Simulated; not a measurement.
# SrHfO3 (Pm-3m): relaxing the cell for a phonon run

Aim: bring SrHfO3 (Pm-3m) to small forces and stress, as phonons need.

Calculated with an electronic-structure code; DFT PBEsol, scalar-relativistic, plane waves, PAW; PAW set soft_1.

**1. Set-up**

It takes space group Pm-3m (No. 221, cubic). Conventional cell: a = 4.114 Å, b = 4.114 Å, c = 4.114 Å, α = 90.00°, β = 90.00°, γ = 90.00°. Nearest to Sr lie 12 O at 2.91 Å. Hf has 6 O at 2.06 Å nearest. Nearest to O lie 2 Hf at 2.06 Å and 4 Sr at 2.91 Å. Farther neighbours and most contacts between anions are not listed.

Coordinates:

```cif
data_structure
_symmetry_space_group_name_H-M 'Pm-3m'
_symmetry_Int_Tables_number 221
_cell_length_a 4.1138
_cell_length_b 4.1138
_cell_length_c 4.1138
_cell_angle_alpha 90.000
_cell_angle_beta 90.000
_cell_angle_gamma 90.000
_cell_volume 69.62
loop_
_atom_site_label
_atom_site_type_symbol
_atom_site_symmetry_multiplicity
_atom_site_Wyckoff_symbol
_atom_site_fract_x
_atom_site_fract_y
_atom_site_fract_z
_atom_site_occupancy
Sr1 Sr 1 b 0.50000 0.50000 0.50000 1
Hf1 Hf 1 a 0.00000 0.00000 0.00000 1
O1 O 3 d 0.50000 0.00000 0.00000 1
```

**2. Probe on a coarse mesh**

First a cheap look: the gap decides the mesh and the occupations, the pressure tells how far the cell has to move.

input.yaml reads:

```yaml
crystal:
  lattice:
    - [4.1138, 0.0, 0.0]
    - [0.0, 4.1138, 0.0]
    - [0.0, 0.0, 4.1138]
  atoms:
    - { symbol: Sr, position: [0.5, 0.5, 0.5] }
    - { symbol: Hf, position: [0.0, 0.0, 0.0] }
    - { symbol: O, position: [0.5, 0.0, 0.0] }
    - { symbol: O, position: [0.0, 0.5, 0.0] }
    - { symbol: O, position: [0.0, 0.0, 0.5] }
kpoints:
  mp_grid: { grid: [4, 4, 4] }
hamiltonian:
  xc: pbesol
  pseudopotentials: { kind: paw, paw: { folder: soft_1 }, xc_functional: pbe }
scf:
  occupations: { method: gaussian, width: 0.1 }
output:
  forces: true
  stress: true
  eigenvalues: true
```

Started as:

```sh
$ dft run input.yaml --threads 4 --pin off --max-ram 10240MiB --backend cpu --events-out ev --progress --plain --runs-dir out
```

Numbers of over 12 decimals in the logs are rounded to 6 here.

The program printed:

```text
Engine: dft, aarch64-unknown-linux-gnu
Pseudopotentials: kind: paw
Pseudopotential: Sr, paw, valence charge 10, recommended cutoff 420 eV (normal), soft_1/Sr.paw
Pseudopotential: Hf, paw, valence charge 26, recommended cutoff 420 eV (normal), soft_1/Hf.paw
Pseudopotential: O, paw, valence charge 6, recommended cutoff 420 eV (normal), soft_1/O.paw
Functional definition: PBEsol
[...]
k-point 0: bands = [... 23 lower, 9.2973, 10.0856, 10.0856, 10.0856, 13.9804, 13.9804, 13.9804, 14.7948, ... 2 higher]
  k-point 1: bands = [... 23 lower, 8.7692, 8.9372, 9.9492, 9.9492, 14.2285, 15.2872, 15.2872, 15.8420, ... 2 higher]
  k-point 2: bands = [... 23 lower, 8.2421, 8.6298, 9.8794, 9.8794, 14.5486, 16.7205, 16.8432, 16.8432, ... 2 higher]
  k-point 9: bands = [... 23 lower, 6.7544, 10.2717, 10.2717, 10.2717, 16.4541, 16.4541, 16.4541, 18.4751, ... 2 higher]
[key lines of the parts left out:]
SCF converged after 10 iterations
Free energy (F): -20782.769176 eV
Fermi energy:    12.126031 eV
P = ⅓ Tr σ = -0.8985 GPa (-8.985 kbar)
```

Elapsed: 0.84 s, on 4 threads of Arm Neoverse V1, shared host; peak memory 0.35 GiB; 2.5 s of CPU time.

A gap read on the k-mesh alone can miss the band edges.

Numbers from this step:

| Quantity | Value |
| --- | --- |
| pressure | -0.8985 GPa |
| gap on the k-mesh | 3.709 eV |
| volume per atom | 13.92 Å³ |
| direct gap on mesh | 3.895 eV |

The coarse mesh shows a gap of 3.71 eV and a pressure of -0.9 GPa.

**3. Relaxation**

Harmonic phonons are second derivatives at a point where the forces vanish, and they are wanted at zero stress, so atoms and cell are relaxed first.

input.yaml, the sections that differ from step 2:

```yaml
kpoints:
  mp_grid: { grid: [6, 6, 6] }
scf:
  occupations: { method: gaussian, width: 0.02 }
output:
  forces: true
  stress: true
  eigenvalues: true
  write_density: true
  write_potential: true
  elf: true
  volumetric_format: npy
relax:
  adjacent_minimum: "off"
  f_tol: 0.005
  max_steps: 80
  cell: { stress_tol: 0.05 }
# crystal, hamiltonian: as in step 2
```

The program printed:

```text
[...]
Crystal: 5 atoms, lattice volume = 69.619 Å³
Basis set: ecut = 420 eV, 1357 PW (Γ), exchange–correlation on 60×60×60 points (8 copies of the dense FFT grid, shifted against one another)
Bands: 33, of which v1, the nominal top of the filled ones, is band 27 counted from 1 (26 counted from 0)
Symmetry: 48 space group operations
[...]
k-points: 20 of 216
[...]
SCF iter   1: F=—  HF=-20784.019670 eV  |F-HF|=—  |Δ(HF+E_count)|=         —  Δρ=9.15e-2  dr2=4.75e0  ethr=3.10e-3  ⟨swp⟩=8.4  Hψ=3101  notcnv=0
[...]
SCF iter  10: F=-20782.779263 eV  HF=-20782.779263 eV  |F-HF|=2.00e-10  |Δ(HF+E_count)|=   4.64e-9  Δρ=1.72e-6  dr2=1.55e-9  ethr=1.85e-10  ⟨swp⟩=17.0  Hψ=5504  notcnv=0
SCF 1 converged in 10 iterations: F = -20782.779263 eV  dr2 = 1.55e-9
[...]
relax step   1: F+E_penalty+E_count = -20782.77926323 eV  Δ(F+E_penalty+E_count) = +0.000e0 eV  max|allowed force component| = 7.573e-30 eV/Å  Δτ_max = 0.0000 Å  P = -0.929 GPa  Ω = 69.619 Å³  (10 SCF iters, dr2 threshold 1.00e-7 eV, accepted)
Crystal: 5 atoms, lattice volume = 69.108 Å³
[...]
iter 1 solved again at ethr=1.12e-6 eV; its pass at ethr=3.10e-3 eV (dr2=6.06e-4 eV) is discarded
[...]
SCF iter   6: F=-20782.781341 eV  HF=-20782.781341 eV  |F-HF|=1.08e-8  |Δ(HF+E_count)|=   1.92e-7  Δρ=4.88e-6  dr2=1.24e-8  ethr=5.74e-10  ⟨swp⟩=10.8  Hψ=5381  notcnv=0
SCF 2 converged in 6 iterations: F = -20782.781341 eV  dr2 = 1.24e-8
  Residual-converged pass: ⟨swp⟩=1.1  Hψ=741  notcnv=0  max |occ|·‖R‖ = 7.0e-9 eV (tolerance 1.0e-8 eV)  dr2=1.24e-8  dr2_onsite=3.44e-8  max |Δocc| = 0.0e0
relax step   2: F+E_penalty+E_count = -20782.78134126 eV  Δ(F+E_penalty+E_count) = -2.078e-3 eV  max|allowed force component| = 1.749e-30 eV/Å  Δτ_max = 0.0000 Å  P = +0.353 GPa  Ω = 69.108 Å³  energy of the carried Pulay correction = +1.146e-3 eV  (6 SCF iters, dr2 threshold 5.00e-7 eV, accepted)
Crystal: 5 atoms, lattice volume = 69.248 Å³
[...]
SCF iter   4: F=-20782.781179 eV  HF=-20782.781179 eV  |F-HF|=3.19e-8  |Δ(HF+E_count)|=   5.96e-7  Δρ=1.22e-5  dr2=9.53e-8  ethr=5.78e-10  ⟨swp⟩=12.2  Hψ=6300  notcnv=0
SCF 3 converged in 4 iterations: F = -20782.781179 eV  dr2 = 9.53e-8
relax step   3: F+E_penalty+E_count = -20782.78117940 eV  Δ(F+E_penalty+E_count) = +1.619e-4 eV  max|allowed force component| = 1.333e-29 eV/Å  Δτ_max = 0.0000 Å  P = -0.002 GPa  Ω = 69.248 Å³  energy of the carried Pulay correction = +8.312e-4 eV  (4 SCF iters, dr2 threshold 3.12e-7 eV, accepted)
[...]
SCF iter   1: F=—  HF=-20782.780196 eV  |F-HF|=—  |Δ(HF+E_count)|=         —  Δρ=4.33e-5  dr2=3.05e-7  ethr=3.99e-6  ⟨swp⟩=3.1  Hψ=4786  notcnv=0
eigensolver tolerance schedule: the retry pair's looser diagonalisation over-reported the residual by 7063.07 of it (diagonalisation noise at an unbounded share of the residual, at the tolerance the schedule requests for it); recorded, not acted on — ethr = c·dr2/N_el stays at c = 1.0e-1
[...]
SCF iter   2: F=—  HF=-20782.780213 eV  |F-HF|=—  |Δ(HF+E_count)|=   1.75e-5  Δρ=1.92e-5  dr2=6.86e-8  ethr=5.65e-10  ⟨swp⟩=3.6  Hψ=1688  notcnv=0
[...]
SCF iter   7: F=-20782.780214 eV  HF=-20782.780214 eV  |F-HF|=3.64e-12  |Δ(HF+E_count)|=  5.09e-11  Δρ=1.11e-7  dr2=7.92e-12  ethr=1.00e-12  ⟨swp⟩=6.7  Hψ=3205  notcnv=0
SCF 4 converged in 7 iterations: F = -20782.780214 eV  dr2 = 7.92e-12
relax step   4: F+E_penalty+E_count = -20782.78021353 eV  Δ(F+E_penalty+E_count) = +9.659e-4 eV  max|allowed force component| = 1.157e-29 eV/Å  Δτ_max = 0.0000 Å  P = -0.027 GPa  Ω = 69.248 Å³  stress off target by 2.69e-2 GPa  SCF on the basis re-selected at this cell (its energy is not comparable with the rows above)  (7 SCF iters)
basis re-selected at this cell: Δ(F+E_penalty+E_count) = +9.659e-4 eV, ΔP = -0.025 GPa vs the last step (what re-selecting the basis moved, of the pressure what is left beyond the Pulay correction that the steps carried, after the strain that the cell walked since its last selection, with what the two solves' SCF thresholds leave and, on support functions, any second-order correction that the steps lacked; it is no m [...]
SCF converged after 7 iterations
Free energy (F): -20782.780214 eV
[...]
Internal energy: -20782.780214 eV  (E = F + TS)
E sigma→0 (E₀):  -20782.780214 eV
Fermi energy:    12.204900 eV
[...]
--- Stress (GPa, compression-positive) ---
       -0.026920      -0.000000       0.000000
       -0.000000      -0.026920      -0.000000
        0.000000      -0.000000      -0.026920
  P = ⅓ Tr σ = -0.0269 GPa (-0.269 kbar)
--- Band table (eV; the first three rows and the last of 20) ---
  k-point 0: bands = [... 23 lower, 9.3625, 10.1668, 10.1668, 10.1668, 14.0666, 14.0666, 14.0666, 14.9069, ... 2 higher]
  k-point 1: bands = [... 23 lower, 9.1725, 9.3450, 10.0828, 10.0828, 14.1854, 14.7262, 14.7262, 15.4807, ... 2 higher]
  k-point 2: bands = [... 23 lower, 8.5901, 8.8389, 9.9921, 9.9921, 14.4670, 16.0888, 16.0888, 16.3639, ... 2 higher]
  k-point 19: bands = [... 23 lower, 6.8113, 10.3432, 10.3432, 10.3432, 16.5472, 16.5472, 16.5472, 18.6013, ... 2 higher]
--- Relaxed structure (3 steps of the walk, 3 accepted, 1 SCFs on fresh bases) ---
  F+E_penalty+E_count = -20782.78021353 eV   max|allowed force component| = 1.157e-29 eV/Å   (the final SCF, on the basis selected at the relaxed cell)
  cell:  # Å, volume = 69.2478 Å³
    - [4.106471, 0, 0]
    - [0, 4.106471, 0]
    - [0, 0, 4.106471]
  atoms:
    - { symbol: Sr, position: [0.500000, 0.500000, 0.500000] }
    - { symbol: Hf, position: [0, 0, 0] }
    - { symbol: O, position: [0.500000, 0, 0] }
    - { symbol: O, position: [0, 0.500000, 0] }
    - { symbol: O, position: [0, 0, 0.500000] }
```

It took 4.5 s on 4 threads; peak memory 0.41 GiB; 16 s of CPU time.

The steps of the relaxation:

| step | energy less that of the first step (eV) | largest force component (eV/Å) | pressure (GPa) | volume (Å³) |
| --- | --- | --- | --- | --- |
| 1 | 0.0000 | 0.0000 | -0.93 | 69.62 |
| 2 | -0.0021 | 0.0000 | 0.35 | 69.11 |
| 3 | -0.0019 | 0.0000 | 0.00 | 69.25 |
| 4* | -0.0010 | 0.0000 | -0.03 | 69.25 |

Relaxation steps marked * repeat the geometry before them on a plane-wave basis chosen anew for their cell, so energy and pressure can jump there.

The run keeps the 48 symmetry operations that it works with, so distortions that break them were not tested.

| conventional cell, symmetrised | before | after | change |
| --- | --- | --- | --- |
| a (Å) | 4.114 | 4.106 | -0.2 % |
| b (Å) | 4.114 | 4.106 | -0.2 % |
| c (Å) | 4.114 | 4.106 | -0.2 % |
| volume (Å³/atom) | 13.92 | 13.85 | -0.5 % |

Final coordinates:

```xyz
5
Lattice="4.1065 0.0000 0.0000 0.0000 4.1065 0.0000 0.0000 0.0000 4.1065" Properties=species:S:1:pos:R:3 pbc="T T T"
Sr    2.0532    2.0532    2.0532
Hf    0.0000    0.0000    0.0000
O     2.0532    0.0000    0.0000
O     0.0000    2.0532    0.0000
O     0.0000    0.0000    2.0532
```

Numbers from this step:

* pressure: -0.02692 GPa
* gap on the k-mesh: 3.723 eV
* volume per atom: 13.85 Å³
* direct gap on mesh: 3.900 eV

Electrostatic potential energy in the ac plane at fractional y = 0.000, with atoms of Hf and O within 0.2 Å of it. With pseudopotentials it is smooth inside the atoms' cores, unlike the true potential.

Ten even steps from '0' (-31 eV) to '9' (15 eV), each cell a mean:
```
42257400157423
22368743588622
44689999999864
77899999999987
46999999999985
02799999999951
00599999999930
01699999999940
35999999999974
78999999999987
55789999999865
22579965798632
32258510267422
53257300047424
```
Columns run along a (4.1 Å; values clipped at the 3rd and 97th percentile), rows up along c (4.1 Å). Atoms in or near the plane, at fractional coordinates: Hf at (0.00, 0.00), O at (0.50, 0.00), O at (0.00, 0.50).

ELF in the ac plane at fractional y = 0.000, with atoms of Hf and O within 0.2 Å of it. It is the smooth field of the valence electrons, not physical close to the nuclei.

Ten even steps from '_' (0.02) to '@' (0.85), each cell a mean:
```
@@@@##::++@@##**%%@@--==@@@@
@@%%++..==%%@@@@@@%%::::##@@
==--..__::**%%%%##++..__::==
----::....::==++==::__..::--
@@%%##==..__....____::++%%@@
%%@@@@##::__________==##@@%%
--##@@%%--________..++%%@@**
**%%@@##--________..==%%@@##
@@@@%%++..__________::**%%@@
++++--::__..----::....::==++
--::..__::++##%%##==..__..::
%%##--..--%%@@@@@@##::..++##
@@@@##::++@@%%##@@%%----%%@@
@@@@%%--++@@**--%%@@--==@@@@
```
Columns run along a (4.1 Å), rows up along c (4.1 Å). Atoms in or near the plane, at fractional coordinates: Hf at (0.00, 0.00), O at (0.50, 0.00), O at (0.00, 0.50).

Valence density in the ac plane at fractional y = 0.000, with atoms of Hf and O within 0.2 Å of it. It is the smooth field of the valence electrons, not physical close to the nuclei.

Ten steps, logarithmic in the rise over the least value, from '_' (0 e/Å³) to '@' (51 e/Å³), each cell a mean:
```
@@##==::::--++++==--..::**%%
**++::....::------::....==**
::::..____........______..::
....____________________....
--::..__________________::--
++==::..______________..--==
**++::..______________..--++
++==::..______________..--++
----..________________..::--
::....__________________..::
::::..______......______..::
++==::......::::::..__..::==
%%##==::..--==++==::..::++##
@@%%++::::--++**++--..::**@@
```
Columns run along a (4.1 Å), rows up along c (4.1 Å). Atoms in or near the plane, at fractional coordinates: Hf at (0.00, 0.00), O at (0.50, 0.00), O at (0.00, 0.50).

In this step the volume went from 13.92 to 13.85 Å³/atom.

**4. Relaxing to small forces for the phonons**

Phonons need a cell at rest on their own settings, so the relaxation is repeated with tight tolerances on forces and stress, using the mesh and the filling of the phonon run that follows.

input.yaml reads:

```yaml
crystal:
  lattice:
    - [4.1064708423, 0.0, 0.0]
    - [0.0, 4.1064708423, 0.0]
    - [0.0, 0.0, 4.1064708423]
  atoms:
    - { symbol: Sr, position: [0.5, 0.5, 0.5] }
    - { symbol: Hf, position: [0.0, 0.0, 0.0] }
    - { symbol: O, position: [0.5, 0.0, 0.0] }
    - { symbol: O, position: [0.0, 0.5, 0.0] }
    - { symbol: O, position: [0.0, 0.0, 0.5] }
kpoints:
  mp_grid: { grid: [8, 8, 8] }
hamiltonian:
  xc: pbesol
  pseudopotentials: { kind: paw, paw: { folder: soft_1 }, xc_functional: pbe }
scf:
  occupations: { method: fixed }
output:
  forces: true
  stress: true
  eigenvalues: true
relax:
  adjacent_minimum: "off"
  f_tol: 0.001
  max_steps: 60
  cell: { stress_tol: 0.01 }
```

The program printed:

```text
[...]
Crystal: 5 atoms, lattice volume = 69.248 Å³
Basis set: ecut = 420 eV, 1357 PW (Γ), exchange–correlation on 60×60×60 points (8 copies of the dense FFT grid, shifted against one another)
Bands: 33, of which v1, the nominal top of the filled ones, is band 27 counted from 1 (26 counted from 0)
Symmetry: 48 space group operations
[...]
k-points: 35 of 512
[...]
--- Relaxed structure (3 steps of the walk, 3 accepted, 1 SCFs on fresh bases) ---
[...]
cell:  # Å, volume = 69.2364 Å³
    - [4.106244, 0, 0]
    - [0, 4.106244, 0]
    - [0, 0, 4.106244]
  atoms:
    - { symbol: Sr, position: [0.5, 0.5, 0.5] }
    - { symbol: Hf, position: [0, 0, 0] }
    - { symbol: O, position: [0.5, 0, 0] }
    - { symbol: O, position: [0, 0.5, 0] }
    - { symbol: O, position: [0, 0, 0.5] }
[key lines of the parts left out:]
SCF converged after 9 iterations
Free energy (F): -20782.780495 eV
Fermi energy:    10.345417 eV
P = ⅓ Tr σ = -0.0007 GPa (-0.007 kbar)
```

The job ended after 5.7 s (4 threads; peak memory 0.43 GiB; 21 s of CPU time).

Little changed from the start: no atom moved by 0.005 Å and no cell edge by 0.1 %.

This step gave:

| Quantity | Value |
| --- | --- |
| pressure | -6.74e-4 GPa |
| gap on the k-mesh | 3.724 eV |

The forces vanish by symmetry and the pressure is -0.001 GPa, within the tolerances set. The cell now holds 13.85 Å³/atom.

**5. Outcome**

| Item | Value |
| --- | --- |
| space group after relaxation (within 0.01 Å) | Pm-3m |
| lattice constant a | 4.106 Å |
| lattice constant b | 4.106 Å |
| lattice constant c | 4.106 Å |
| volume per atom | 13.8 Å³ |
| gap on the k-mesh | 3.72 eV |

In words: The forces vanish by symmetry and the pressure is -0.001 GPa, within the tolerances set. The cell now holds 13.85 Å³/atom. The relaxation keeps the symmetry of its start, so it says nothing on stability against lower symmetry. Spin-orbit coupling is left out, which can matter for the heavy elements here. The PAW files were made for PBE and serve the other functionals too.

[Logs are printed without paths, hosts, clocks, repeated set-up lines and the standing remarks that a program may print on its own settings, such as how far it seeks lower states.]

[Hosts, paths, dates, database ids (printed as entryN), source tags and the programs' standing remarks are cut or masked in the printed files.]
